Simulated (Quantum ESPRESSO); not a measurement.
A computed O K-edge spectrum of one site in a crystal of Li, O and Ti, with its zero at a photon energy of about 528.4 eV (raw 537.3 eV, less 8.9 eV of added terms; PBEsol puts this hole about 2 eV below PBE, itself good to a few eV). Method: Quantum ESPRESSO XSpectra, PBEsol + U, excited-electron core hole (neutral cell) in a small cell, dipole transitions, broadening that rises with energy.

Energy from the energy zero of the input (xe0, at the border of filled and empty states); intensity scaled to a mean of 1 over the first 20 eV:

```
E (eV)  intensity
  -2.0       0.05
  -1.4       0.08
  -0.8       0.13
  -0.2       0.36
   0.4       1.01
   1.0       1.22
   1.6       1.02
   2.2       0.85
   2.8       1.16
   3.4       1.03
   4.0       1.05
   4.6       0.88
   5.2       0.82
   5.8       1.09
   6.4       1.25
   7.0       1.41
   7.6       1.57
   8.2       1.62
   8.8       1.70
   9.4       1.74
  10.0       1.65
  10.6       1.44
  11.2       1.28
  11.8       1.17
  12.4       1.04
  13.0       0.90
  13.6       0.78
  14.2       0.68
  14.8       0.62
  15.4       0.58
  16.0       0.56
  16.6       0.55
  17.2       0.53
  17.8       0.52
  18.4       0.49
  19.0       0.48
  19.6       0.46
  20.2       0.46
  20.8       0.46
  21.4       0.46
  22.0       0.48
  22.6       0.50
  23.2       0.53
  23.8       0.56
  24.4       0.59
  25.0       0.62
  25.6       0.65
  26.2       0.69
  26.8       0.74
  27.4       0.80
  28.0       0.86
  28.6       0.92
  29.2       0.97
  29.8       1.00
  30.4       1.01
  31.0       1.00
  31.6       0.96
```

**Question.** What surroundings does the absorber have?

A K edge sees empty p states; the first features are O p mixed into the empty d states of the Ti neighbours, and the broad ones above probably into the cations' higher empty bands. It is atom 3 of LiTiO2 (I4_1/amd), with 1 Ti at 2.02 Å, 2 Li at 2.02 Å, 2 Ti at 2.02 to 2.10 Å and 1 Li at 2.11 Å (distorted octahedral, site symmetry 2mm). Its main maxima below 24 eV lie at 0.8 eV (1.25), 2.7 eV (1.17), 3.9 eV (1.06) and 9.4 eV (1.74). A near-edge spectrum doesn't fix the structure by itself; it is matched against candidates. The unit cell's mesh shows no gap over 0.35 eV. That is right for a metallic compound; for a small-gap or correlated insulator it would be the fault of the functional or of the assumed magnetic order, and the hole would be screened too well. The holes are only 5.1 Å apart, so the shape is probably not converged with cell size; no larger cell was run here. The structure is a computed Materials Project entry and may be a hypothetical form.

Run times and hardware (PBEsol+U, LiTiO2, cutoff 52 Ry), on shared hosts:

| program | run | atoms | k-mesh | core hole | hardware | wall time |
| --- | --- | --- | --- | --- | --- | --- |
| Quantum ESPRESSO's pw.x | SCF | 8 | 9×9×9 | – | 4 MPI ranks of Intel Xeon 6975P-C (Granite Rapids) | 2.4 min |
| Quantum ESPRESSO's pw.x | SCF | 16 | 5×5×5 | XCH | 4 MPI ranks of Intel Xeon 6975P-C (Granite Rapids) | 2.1 min |
| Quantum ESPRESSO's xspectra.x | a stored spectrum broadened anew | 16 | 6×6×5 | XCH | 1 thread of Intel Xeon 6975P-C (Granite Rapids) | 7.9 s |

Each time is that of one step. Some steps read the files of earlier runs, which need not all be listed here.

[Banner, clock and machine lines of the logs are left out without a mark of their own.]

[Logs are printed without paths, hosts, clocks, repeated set-up lines and the standing remarks that a program may print on its own settings, such as how far it seeks lower states.]

[Hosts, paths, dates, database ids (printed as entryN), source tags and the programs' standing remarks are cut or masked in the printed files.]

[Lists of maxima count a maximum above −3 eV only where it reaches 4 % of the highest in the window and stands out from its surroundings by 2 % of it (1.5 % where it reaches 55 %); shoulders and weaker maxima are passed over, and of the rest the first, up to two pre-edge ones and the few strongest are named.]

[This study's Quantum ESPRESSO runs used version 7.5.]
